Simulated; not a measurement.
**B_Si in Si3N4 (P6_3/m), charge +1**

One charge state (+1) of a substitutional impurity in Si3N4 (P6_3/m), run in a cell of 126 host atoms with 1 Si taken out and 1 B put in.

Main program and level: unnamed code; plane-wave PAW DFT, PBEsol; relaxation and single points of a defect supercell at fixed charge in a uniform background.

## Step 1: The structure

The cell holds 126 atoms: 53 Si, 72 N and 1 B. Its edges and angles: a = 13.206 Å, b = 13.206 Å, c = 8.731 Å, α = 90.0°, β = 90.0°, γ = 120.0°. It derives from Si3N4 (space group P6_3/m). Nearest the centre at fractional (0.353, 0.473, 0.583): B44 at 0.00 Å, N62 at 1.73 Å, N113 at 1.74 Å, N71 at 1.74 Å, N67 at 1.74 Å, Si86 at 2.91 Å, Si2 at 2.91 Å, Si56 at 3.00 Å. The cell carries charge +1.

Known beforehand: the electronic dielectric constant, (4.29, 4.29, 4.37), and the static one, (8.29, 8.29, 8.25), from a response run on this crystal (DFPT, PBEsol) at that run's own cell.

The cell's shortest repeat is 8.7 Å.

The run is spin-polarised, with the moment locked to 2 μB.

## Step 2: Geometry, PBEsol

Each atom starts 0.05 Å or so off its site in a random direction: a symmetric start keeps its symmetry, and would miss off-centre moves and Jahn–Teller distortions. Forces are taken at one point at (¼, ¼, ¼). The cell holds 1 electron fewer than the neutral one, with a uniform background that keeps it neutral on the whole. The moment is locked at 2 μB to get this spin state; other moments, where tried, are runs of their own.

Contents of qp1_M2.relax/input.yaml:

```yaml
crystal:
  lattice:
    - [11.43668588, 6.60297367, 0.0]
    - [-11.43668588, 6.60297367, 0.0]
    - [0.0, 0.0, 2.91025578]
  atoms:
    - { symbol: Si, position: [0.01950046, 0.80655545, 0.75] }
    - { symbol: Si, position: [0.3528338, 0.47322211, 0.75] }
    - { symbol: Si, position: [0.68616713, 0.13988878, 0.75] }
    - { symbol: Si, position: [0.21294502, 0.01950046, 0.25] }
    - { symbol: Si, position: [0.54627835, 0.68616713, 0.25] }
    - { symbol: Si, position: [0.87961168, 0.3528338, 0.25] }
    - { symbol: Si, position: [0.13988878, 0.45372165, 0.25] }
    - { symbol: Si, position: [0.47322211, 0.12038832, 0.25] }
    - { symbol: Si, position: [0.80655545, 0.78705498, 0.25] }
    - { symbol: Si, position: [0.19344455, 0.21294502, 0.75] }
    - { symbol: Si, position: [0.52677789, 0.87961168, 0.75] }
    - { symbol: Si, position: [0.86011122, 0.54627835, 0.75] }
    - { symbol: Si, position: [0.12038832, 0.6471662, 0.75] }
    - { symbol: Si, position: [0.45372165, 0.31383287, 0.75] }
    - { symbol: Si, position: [0.78705498, 0.98049954, 0.75] }
    - { symbol: Si, position: [0.31383287, 0.86011122, 0.25] }
    - { symbol: Si, position: [0.6471662, 0.52677789, 0.25] }
    - { symbol: Si, position: [0.98049954, 0.19344455, 0.25] }
    - { symbol: "N", position: [0.0, 0.66666667, 0.75] }
    - { symbol: "N", position: [0.33333333, 0.33333333, 0.75] }
    - { symbol: "N", position: [0.66666667, 0.0, 0.75] }
    - { symbol: "N", position: [0.0, 0.33333333, 0.25] }
    - { symbol: "N", position: [0.33333333, 0.0, 0.25] }
    - { symbol: "N", position: [0.66666667, 0.66666667, 0.25] }
    - { symbol: "N", position: [0.21345843, 0.45653274, 0.75] }
    - { symbol: "N", position: [0.54679176, 0.12319941, 0.75] }
    - { symbol: "N", position: [0.8801251, 0.78986608, 0.75] }
    - { symbol: "N", position: [0.09025902, 0.8801251, 0.25] }
    - { symbol: "N", position: [0.42359235, 0.54679176, 0.25] }
    - { symbol: "N", position: [0.75692569, 0.21345843, 0.25] }
    - { symbol: "N", position: [0.12319941, 0.57640765, 0.25] }
    - { symbol: "N", position: [0.45653274, 0.24307431, 0.25] }
    - { symbol: "N", position: [0.78986608, 0.90974098, 0.25] }
    - { symbol: "N", position: [0.21013392, 0.09025902, 0.75] }
    - { symbol: "N", position: [0.54346726, 0.75692569, 0.75] }
    - { symbol: "N", position: [0.87680059, 0.42359235, 0.75] }
    - { symbol: "N", position: [0.1198749, 0.21013392, 0.25] }
    - { symbol: "N", position: [0.45320824, 0.87680059, 0.25] }
    - { symbol: "N", position: [0.78654157, 0.54346726, 0.25] }
    - { symbol: "N", position: [0.24307431, 0.78654157, 0.75] }
    - { symbol: "N", position: [0.57640765, 0.45320824, 0.75] }
    - { symbol: "N", position: [0.90974098, 0.1198749, 0.75] }
  supercell: [1, 1, 3]
  defects: [{ substitution: { at: 43, symbol: B } }]
total_charge: 1
basis:
  ecutwfc: 420
  xc_grid: 2
hamiltonian:
  xc: pbesol
  pseudopotentials: { kind: paw, paw: { folder: soft_1 }, xc_functional: pbe }
kpoints:
  mp_grid: { grid: [1, 1, 1], shift: [0.25, 0.25, 0.25] }
magnetization:
  spin_polarized: true
  initial_magnetization: 2
  spin_locking: { lock_magnetization: hard }
scf:
  occupations: { method: fixed }
  max_iter: 100
output:
  forces: true
  charged_corrections: { epsilon: [4.29, 4.29, 4.37], static_epsilon: [8.29, 8.29, 8.25] }
relax:
  f_tol: 0.02
  max_steps: 80
  random_displacement: { amplitude: 0.05, seed: 478 }
checkpoint:
  write: "../qp1_M2.relax.run"
  compress: false
  write_wavefunctions: true
  write_every: 100000
```

Run with:

```
$ dft run input.yaml --threads 8 --pin off --max-ram 22609MiB --backend cpu --events-out ev --progress --plain --runs-dir out
```

Numbers of over 12 decimals in the logs are rounded to 6 here.

Output:

```text
[... repeated set-up lines and file paths are left out, and long positions are rounded to six places ...]
Engine: dft, aarch64-unknown-linux-gnu
Pseudopotentials: kind: paw
Pseudopotential: Si, paw, valence charge 4, recommended cutoff 420 eV (normal), soft_1/Si.paw
Pseudopotential: N, paw, valence charge 5, recommended cutoff 420 eV (normal), soft_1/N.paw
Pseudopotential: B, paw, valence charge 3, recommended cutoff 420 eV (normal), soft_1/B.paw
Functional definition: PBEsol
  exchange = pbesol_x
  correlation = pbesol_c
Crystal: 126 atoms, lattice volume = 1318.628 Å³
Basis set: ecut = 420 eV, 25805 PW (Γ), exchange–correlation on 180×180×120 points (8 copies of the dense FFT grid, shifted against one another)
Bands: 414, of which v1, the nominal top of the filled ones, is band 287 counted from 1 (286 counted from 0)
Symmetry: 1 space group operations
k-points: 1
Non-local potential: Si, projectors of the file, l = 0: 2, l = 1: 2, l = 2: 1
Non-local potential: N, projectors of the file, l = 0: 2, l = 1: 2, l = 2: 1
Non-local potential: B, projectors of the file, l = 0: 2, l = 1: 2, l = 2: 1
PAW form: soft (Blöchl's): semilocal exchange-correlation on the pseudo side does not see the compensation charge
PAW frozen core: Si, regenerated for the run's functional, and the local potential with it (the file was generated under x = pbe(κ = 0.804, μ = 0.219515), c = pbe(β = 0.066725))
PAW frozen core: N, regenerated for the run's functional, and the local potential with it (the file was generated under x = pbe(κ = 0.804, μ = 0.219515), c = pbe(β = 0.066725))
PAW frozen core: B, regenerated for the run's functional, and the local potential with it (the file was generated under x = pbe(κ = 0.804, μ = 0.219515), c = pbe(β = 0.066725))
PAW one-centre angular grid: Si, 110 points (default); XC on 64 Gauss nodes
PAW one-centre angular grid: N, 110 points (default); XC on 64 Gauss nodes
PAW one-centre angular grid: B, 110 points (default); XC on 64 Gauss nodes
Initial density: superposition of atomic densities (chi_scale 0.1, normalization cell, long waves kept (reshape's long-wave potential 0.07 eV rms))
Starting moments: Σ|m| = 2 μB on 126 of 126 sites
Initial wavefunctions: pseudopotential atomic-orbital guess
Functional: x = pbesol(κ = 0.804, μ = 0.123457), c = pbesol(β = 0.046)
SCF iter   1: F=—  HF=-60591.100906 eV  |F-HF|=—  |Δ(HF+E_count)|=         —  Δρ=7.45e-2 (↑7.45e-2 ↓7.44e-2)  dr2=3.06e2  dr2_m=5.32e-1  M=2.000 μB ∫|m|=2.046 μB  β_m=0.30  ethr=3.10e-3  ⟨swp⟩=6.5  Hψ=3304  notcnv=0  defer=242
preconditioner: auto → Resta (q_TF=auto, 2.375 Å⁻¹)  ε∞=3.6  [insulator: Δε(μ)=0.132 eV  Ē_g=15.300 eV  n_scr=282 (ndim 8)  ℏωp=24.5 eV  f_vac=0.010  ε∞_Penn≈3.6]
spin=Collinear: Resta preconditioning applied to the charge; magnetization (m = ρ↑ − ρ↓) channel mixes plain (no charge-response kernel on spin).
SCF iter   2: F=—  HF=-60517.681891 eV  |F-HF|=—  |Δ(HF+E_count)|=    7.34e1  Δρ=3.81e-2 (↑3.81e-2 ↓3.76e-2)  dr2=7.72e1  dr2_m=5.50e-2  M=2.000 μB ∫|m|=2.046 μB  β_m=0.43  ethr=3.10e-3  ⟨swp⟩=3.0  Hψ=1432  notcnv=0  defer=247
SCF iter   3: F=—  HF=-60497.090126 eV  |F-HF|=—  |Δ(HF+E_count)|=    2.06e1  Δρ=2.11e-2 (↑1.49e-2 ↓2.11e-2)  dr2=1.50e1  dr2_m=4.83e-1  M=2.000 μB ∫|m|=2.169 μB  β_m=0.46  ethr=3.10e-3  ⟨swp⟩=3.0  Hψ=1600  notcnv=0  defer=248
SCF iter   4: F=—  HF=-60495.490558 eV  |F-HF|=—  |Δ(HF+E_count)|=    1.60e0  Δρ=1.07e-2 (↑9.16e-3 ↓1.07e-2)  dr2=3.58e0  dr2_m=5.35e-2  M=2.000 μB ∫|m|=2.116 μB  β_m=0.55  ethr=2.62e-3  ⟨swp⟩=2.0  Hψ=869  notcnv=0  defer=248
SCF iter   5: F=—  HF=-60495.269549 eV  |F-HF|=—  |Δ(HF+E_count)|=   2.21e-1  Δρ=6.52e-3 (↑3.46e-3 ↓6.52e-3)  dr2=1.87e0  dr2_m=5.76e-2  M=2.000 μB ∫|m|=2.160 μB  β_m=0.45  ethr=6.23e-4  ⟨swp⟩=3.0  Hψ=1097  notcnv=0  defer=250
SCF iter   6: F=—  HF=-60495.075668 eV  |F-HF|=—  |Δ(HF+E_count)|=   1.94e-1  Δρ=2.23e-3 (↑1.11e-3 ↓2.23e-3)  dr2=2.13e-1  dr2_m=8.59e-3  M=2.000 μB ∫|m|=2.149 μB  β_m=0.52  ethr=3.27e-4  ⟨swp⟩=2.5  Hψ=903  notcnv=0  defer=250
SCF iter   7: F=—  HF=-60495.079102 eV  |F-HF|=—  |Δ(HF+E_count)|=   3.43e-3  Δρ=1.24e-3 (↑6.88e-4 ↓1.24e-3)  dr2=6.64e-2  dr2_m=3.08e-3  M=2.000 μB ∫|m|=2.155 μB  β_m=0.59  ethr=3.71e-5  ⟨swp⟩=2.5  Hψ=1028  notcnv=0  defer=250
SCF iter   8: F=—  HF=-60495.093986 eV  |F-HF|=—  |Δ(HF+E_count)|=   1.49e-2  Δρ=8.75e-4 (↑4.64e-4 ↓8.75e-4)  dr2=3.47e-2  dr2_m=1.14e-3  M=2.000 μB ∫|m|=2.165 μB  β_m=0.54  ethr=1.16e-5  ⟨swp⟩=3.0  Hψ=1027  notcnv=0  defer=250
SCF iter   9: F=—  HF=-60495.097102 eV  |F-HF|=—  |Δ(HF+E_count)|=   3.12e-3  Δρ=5.53e-4 (↑1.91e-4 ↓5.53e-4)  dr2=1.27e-2  dr2_m=6.81e-4  M=2.000 μB ∫|m|=2.170 μB  β_m=0.53  ethr=6.05e-6  ⟨swp⟩=2.5  Hψ=1027  notcnv=0  defer=250
SCF iter  10: F=—  HF=-60495.099096 eV  |F-HF|=—  |Δ(HF+E_count)|=   1.99e-3  Δρ=3.66e-4 (↑1.24e-4 ↓3.66e-4)  dr2=5.55e-3  dr2_m=2.77e-4  M=2.000 μB ∫|m|=2.170 μB  β_m=0.45  ethr=2.21e-6  ⟨swp⟩=2.0  Hψ=994  notcnv=0  defer=250
SCF iter  11: F=—  HF=-60495.098971 eV  |F-HF|=—  |Δ(HF+E_count)|=   1.25e-4  Δρ=1.49e-4 (↑6.52e-5 ↓1.49e-4)  dr2=1.03e-3  dr2_m=4.81e-5  M=2.000 μB ∫|m|=2.172 μB  β_m=0.60  ethr=9.67e-7  ⟨swp⟩=1.0  Hψ=705  notcnv=0  defer=250
SCF iter  12: F=—  HF=-60495.099515 eV  |F-HF|=—  |Δ(HF+E_count)|=   5.43e-4  Δρ=7.85e-5 (↑3.17e-5 ↓7.85e-5)  dr2=2.12e-4  dr2_m=1.26e-5  M=2.000 μB ∫|m|=2.172 μB  β_m=0.60  ethr=1.80e-7  ⟨swp⟩=2.0  Hψ=861  notcnv=0  defer=250
SCF iter  13: F=—  HF=-60495.099665 eV  |F-HF|=—  |Δ(HF+E_count)|=   1.50e-4  Δρ=3.10e-5 (↑1.49e-5 ↓3.10e-5)  dr2=4.51e-5  dr2_m=1.73e-6  M=2.000 μB ∫|m|=2.172 μB  β_m=0.56  ethr=3.70e-8  ⟨swp⟩=2.0  Hψ=1025  notcnv=0  defer=250
SCF iter  14: F=—  HF=-60495.099680 eV  |F-HF|=—  |Δ(HF+E_count)|=   1.56e-5  Δρ=1.69e-5 (↑7.93e-6 ↓1.69e-5)  dr2=9.46e-6  dr2_m=5.41e-7  M=2.000 μB ∫|m|=2.172 μB  β_m=0.54  ethr=1.74e-9  ⟨swp⟩=2.0  Hψ=2431  notcnv=0
SCF iter  15: F=—  HF=-60495.099681 eV  |F-HF|=—  |Δ(HF+E_count)|=   1.14e-6  Δρ=8.06e-6 (↑4.37e-6 ↓8.06e-6)  dr2=2.73e-6  dr2_m=1.07e-7  M=2.000 μB ∫|m|=2.171 μB  β_m=0.51  ethr=1.65e-9  ⟨swp⟩=3.0  Hψ=1842  notcnv=0
SCF iter  16: F=-60495.099682 eV  HF=-60495.099682 eV  |F-HF|=2.23e-7  |Δ(HF+E_count)|=   7.00e-7  Δρ=4.67e-6 (↑2.24e-6 ↓4.67e-6)  dr2=7.23e-7  dr2_m=4.95e-8  M=2.000 μB ∫|m|=2.171 μB  ethr=4.76e-10  ⟨swp⟩=3.0  Hψ=1539  notcnv=0
SCF 1 converged in 16 iterations: F = -60495.099682 eV  dr2 = 7.23e-7
  greatest PAW one-centre occupation: 0.797 electrons in one spin orbital (limit 2), on the N atom at site 19 (counted from 0), in its partial waves of l = 0
[...]
relax step   5: F+E_penalty+E_count = -60500.60804845 eV  Δ(F+E_penalty+E_count) = -6.001e-3 eV  max|allowed force component| = 7.600e-2 eV/Å  Δτ_max = 0.0107 Å  (10 SCF iters, dr2 threshold 1.01e-6 eV, accepted)
relax step   6: F+E_penalty+E_count = -60500.60860350 eV  Δ(F+E_penalty+E_count) = -5.550e-4 eV  max|allowed force component| = 3.200e-2 eV/Å  Δτ_max = 0.0068 Å  (8 SCF iters, dr2 threshold 1.22e-6 eV, accepted)
SCF iter   1: F=—  HF=-60500.609705 eV  |F-HF|=—  |Δ(HF+E_count)|=         —  Δρ=1.79e-4 (↑1.79e-4 ↓1.74e-4)  dr2=1.26e-3  dr2_m=1.73e-5  M=2.000 μB ∫|m|=2.165 μB  β_m=0.30  ethr=3.20e-6  ⟨swp⟩=5.0  Hψ=1583  notcnv=0  defer=250
SCF iter   2: F=—  HF=-60500.609497 eV  |F-HF|=—  |Δ(HF+E_count)|=   2.07e-4  Δρ=1.30e-4 (↑1.30e-4 ↓1.26e-4)  dr2=6.17e-4  dr2_m=9.47e-6  M=2.000 μB ∫|m|=2.165 μB  β_m=0.59  ethr=2.20e-7  ⟨swp⟩=1.0  Hψ=844  notcnv=0  defer=250
SCF iter   3: F=—  HF=-60500.609430 eV  |F-HF|=—  |Δ(HF+E_count)|=   6.70e-5  Δρ=2.04e-4 (↑5.10e-5 ↓2.04e-4)  dr2=1.57e-3  dr2_m=9.48e-5  M=2.000 μB ∫|m|=2.164 μB  β_m=0.37  ethr=1.08e-7  ⟨swp⟩=2.0  Hψ=1034  notcnv=0  defer=245  recentre
SCF iter   4: F=—  HF=-60500.609316 eV  |F-HF|=—  |Δ(HF+E_count)|=   1.14e-4  Δρ=4.38e-5 (↑3.05e-5 ↓4.38e-5)  dr2=7.31e-5  dr2_m=3.09e-6  M=2.000 μB ∫|m|=2.165 μB  β_m=0.38  ethr=1.08e-7  ⟨swp⟩=2.0  Hψ=1019  notcnv=0  defer=245
SCF iter   5: F=—  HF=-60500.608834 eV  |F-HF|=—  |Δ(HF+E_count)|=   4.83e-4  Δρ=1.20e-5 (↑1.14e-5 ↓1.20e-5)  dr2=4.56e-6  dr2_m=8.12e-8  M=2.000 μB ∫|m|=2.165 μB  β_m=0.49  ethr=1.27e-8  ⟨swp⟩=2.0  Hψ=1015  notcnv=0  defer=245
SCF iter   6: F=—  HF=-60500.608834 eV  |F-HF|=—  |Δ(HF+E_count)|=   1.91e-8  Δρ=4.89e-6 (↑3.99e-6 ↓4.89e-6)  dr2=8.37e-7  dr2_m=2.32e-8  M=2.000 μB ∫|m|=2.165 μB  β_m=0.54  ethr=7.95e-10  ⟨swp⟩=2.0  Hψ=1097  notcnv=0  defer=245
SCF iter   7: F=—  HF=-60500.608834 eV  |F-HF|=—  |Δ(HF+E_count)|=   1.38e-7  Δρ=2.09e-6 (↑1.44e-6 ↓2.09e-6)  dr2=1.70e-7  dr2_m=5.00e-9  M=2.000 μB ∫|m|=2.165 μB  β_m=0.52  ethr=1.46e-10  ⟨swp⟩=2.0  Hψ=1018  notcnv=0  defer=245
iter 8 did not close the SCF: its close was put off for a magnetic moment that had not settled (scf_convergence_deferred on its scf_iter line)
SCF iter   8: F=-60500.608834 eV  HF=-60500.608834 eV  |F-HF|=1.69e-8  |Δ(HF+E_count)|=   2.77e-8  Δρ=8.61e-7 (↑7.83e-7 ↓8.61e-7)  dr2=2.78e-8  dr2_m=7.35e-10  M=2.000 μB ∫|m|=2.165 μB  β_m=0.67  ethr=1.74e-11  ⟨swp⟩=3.0  Hψ=1984  notcnv=0
SCF iter   9: F=-60500.608834 eV  HF=-60500.608834 eV  |F-HF|=4.98e-9  |Δ(HF+E_count)|=   2.40e-8  Δρ=5.33e-7 (↑2.97e-7 ↓5.33e-7)  dr2=1.18e-8  dr2_m=3.60e-10  M=2.000 μB ∫|m|=2.165 μB  ethr=4.84e-12  ⟨swp⟩=1.5  Hψ=1855  notcnv=0
SCF 7 converged in 9 iterations: F = -60500.608834 eV  dr2 = 1.18e-8
relax step   7: F+E_penalty+E_count = -60500.60883389 eV  Δ(F+E_penalty+E_count) = -2.304e-4 eV  max|allowed force component| = 1.310e-2 eV/Å  Δτ_max = 0.0049 Å  (9 SCF iters, accepted)
NSCF: frozen V_eff on 1 k-points
the band table was solved once a step of the walk had ended and its energy, with any forces and stress, was formed, with the checks that follow a solve (4402 applications of the Hamiltonian). They found nothing against the state; [...]
SCF converged after 9 iterations
Stability checked in part: among states of this total moment the steps that led to this state did not find it unstable. No probe was made; neither looks for a lower state of another moment (fixed_total_moment; see scf.lower_state_search)
Magnetization: 2.0000 μB (288.0000 up, 286.0000 down)
Absolute magnetization: 2.1669 μB (∫|ρ↑−ρ↓|, with the PAW one-centre terms)
Spin contamination: 0.0021 ħ² per cell (⟨S²⟩ above its minimum at these occupations)
Per-site moments (μB) at R_I (Å): [(-9.351566806281534e-5, 0.717028), (-0.000553286, 0.715555), (-5.867981443030747e-5, 0.717115), [... 123 left out ...]
Free energy (F): -60500.608834 eV
Harris-Foulkes:  -60500.608834 eV  (|F-HF|=4.98e-9)
Internal energy: -60500.608834 eV  (E = F + TS)
E sigma→0 (E₀):  -60500.608834 eV
Fermi energy:    7.778476 (↑ 7.778476, ↓ 7.769674) eV
--- Per-component energies (eV) ---
  E_band       = 431.090488
  E_kinetic    = 11909.591436
  E_local      = -18225.301336  (includes V_loc(G=0)·N_el)
  E_nonlocal   = 3653.332454
  E_hartree    = 6391.221748
  E_xc         = -7329.764805
  E_vxc        = -8095.222127  (∫ρ·V_xc dr)
  E_paw        = -35367.523085  (= ΣΔE_a)
  E_vpaw       = -1593.817306  (= ΣTr[D̂ρ^β])
  E_aug_tail   = 0.064171  (compensation charges beyond the density's cutoff)
  E_ewald      = -21535.939958
  E_core_change = 3.710543  (= ΣΔE_core)
  E_smearing   = -0.000000  (= −TS)
  E_closure    = 0.000000  (closes the sum)
  E_deformation_potential = 16.190468  (in the stress; not in F)
  Σ components = -60500.608834   (vs F -60500.608834, Δ=0.00e0)
--- Forces (eV/Å), atoms counted from 1 ---
  atom   1  Si     0.00474433    -0.00401054     0.00046343
  atom   2  Si    -0.00145927     0.00176268    -0.00481363
  [... 41 atoms left out ...]
  atom  44  B     -0.00832324     0.00479756     0.00345526
  [... 2 atoms left out ...]
  atom  47  Si    -0.00590482     0.00148204     0.00116368
  [... 4 atoms left out ...]
  atom  52  Si    -0.00210178     0.00074127     0.00031226
  [... 3 atoms left out ...]
  atom  56  Si     0.01310040     0.00219877    -0.00164158
  [... 5 atoms left out ...]
  atom  62  N     -0.00803946    -0.00325777    -0.00181986
  [... 4 atoms left out ...]
  atom  67  N     -0.00430792    -0.00772314     0.00056475
  [... 3 atoms left out ...]
  atom  71  N     -0.00390814    -0.00472604     0.00226740
  [... 14 atoms left out ...]
  atom  86  Si    -0.00057436     0.00621929     0.00041920
  [... 26 atoms left out ...]
  atom 113  N     -0.00356424    -0.00696347    -0.00030081
  [... 13 atoms left out ...]
  max |Σ_I F_I| component: 1.01e-5 eV/Å
--- Charged-cell corrections in eV (Makov–Payne, q = +1.000 e, ε = [8.290, 8.290, 8.250]) ---
  F (periodic)     = -60500.608834  (uncorrected; the corrections below are reported, never added to it)
  E_corr1          = +0.218289  (monopole, q²α_M/2ε̄L, of the cell on which ε is isotropic)
  F Makov-Payne    = -60500.390544  (F + E_corr1; no measured alignment; for a localised charge, not one spread in a band: unchecked)
  no potential alignment in this run, which stands beside a crystal: run the host's input off dft write-host-input, and read the two finished runs by dft place-levels (neither reads a slab, a wire or a sheet, whose cell leaves a vacuum)
--- Band table (eV) ---
  k-point 0 ↑: bands = ["-9.9024", "-9.7440", "-9.7063", "-9.2671", [... 406 left out ...] "17.0608", "17.0968", "17.1050", "17.1156"]
  k-point 0 ↓: bands = ["-9.8787", "-9.7217", "-9.6834", "-9.2419", [... 406 left out ...] "17.0730", "17.1085", "17.1163", "17.1252"]
--- Relaxed structure (7 steps of the walk, 7 accepted, 0 SCFs on fresh bases) ---
  F+E_penalty+E_count = -60500.60883389 eV   max|allowed force component| = 1.310e-2 eV/Å
  atoms:
    - { symbol: Si, position: [0.018768, 0.806406, 0.250103] }
    - { symbol: Si, position: [0.352003, 0.472214, 0.254884] }
    [... 41 atoms left out ...]
    - { symbol: B, position: [0.349368, 0.472585, 0.582848] }
    [... 2 atoms left out ...]
    - { symbol: Si, position: [0.539380, 0.679400, 0.419326] }
    [... 4 atoms left out ...]
    - { symbol: Si, position: [0.195835, 0.218218, 0.583032] }
    [... 3 atoms left out ...]
    - { symbol: Si, position: [0.453156, 0.317578, 0.582974] }
    [... 5 atoms left out ...]
    - { symbol: N, position: [0.335211, 0.344221, 0.583026] }
    [... 4 atoms left out ...]
    - { symbol: N, position: [0.221087, 0.456375, 0.582873] }
    [... 3 atoms left out ...]
    - { symbol: N, position: [0.416579, 0.539530, 0.428651] }
    [... 14 atoms left out ...]
    - { symbol: Si, position: [0.351925, 0.472188, 0.910777] }
    [... 26 atoms left out ...]
    - { symbol: N, position: [0.416473, 0.539507, 0.736987] }
    [... 13 atoms left out ...]
```

The job ended after 5.1 min (8 threads of Arm Neoverse V2, shared host; peak memory 5.6 GiB; 39 min of CPU time).

Relaxation path:

| step | energy less that of the first step (eV) | largest force component (eV/Å) |
| --- | --- | --- |
| 1 | 0.0000 | 2.8622 |
| 2 | -3.4983 | 1.8170 |
| 3 | -5.4551 | 0.2763 |
| 4 | -5.5024 | 0.1270 |
| 5 | -5.5084 | 0.0760 |
| 6 | -5.5089 | 0.0320 |
| 7 | -5.5092 | 0.0131 |

The atoms that moved most (Å, from the sites as typed, ahead of the random displacement, the mean shift of all atoms taken out):

| atom | dx | dy | dz | length |
| --- | --- | --- | --- | --- |
| N113 | 0.002 | -0.090 | -0.110 | 0.142 |
| N71 | 0.003 | -0.089 | 0.108 | 0.140 |
| N62 | -0.103 | 0.090 | 0.001 | 0.137 |
| N67 | 0.089 | 0.055 | 0.000 | 0.104 |
| Si89 | -0.003 | -0.086 | -0.029 | 0.091 |
| Si47 | -0.002 | -0.085 | 0.027 | 0.089 |
| N119 | 0.001 | -0.067 | -0.015 | 0.068 |
| N35 | 0.001 | -0.066 | 0.012 | 0.067 |

The largest force component ends at 0.0131 eV/Å, within the tolerance of 0.02 eV/Å. The energy fell by 5.51 eV, counted from the randomly displaced start.

Neighbours of B44 at the end:

| atom | distance (Å) |
| --- | --- |
| N67 | 1.598 |
| N62 | 1.610 |
| N113 | 1.611 |
| N71 | 1.612 |
| Si86 | 2.863 |
| Si2 | 2.864 |
| Si52 | 2.930 |
| Si49 | 2.968 |
| Si91 | 2.969 |
| Si56 | 2.979 |
| Si89 | 2.988 |
| Si47 | 2.990 |

[end of part 1 of 2]

[Logs are printed without paths, hosts, clocks, repeated set-up lines and the standing remarks that a program may print on its own settings, such as how far it seeks lower states.]

[Hosts, paths, dates, database ids (printed as entryN), source tags and the programs' standing remarks are cut or masked in the printed files.]

[A defect's name tells the site on which it was built; relaxed atoms can leave that site.]

[For some hosts the program warned that the k-mesh of the response run may be too coarse for force constants and the static dielectric constant; such warnings are not shown here.]
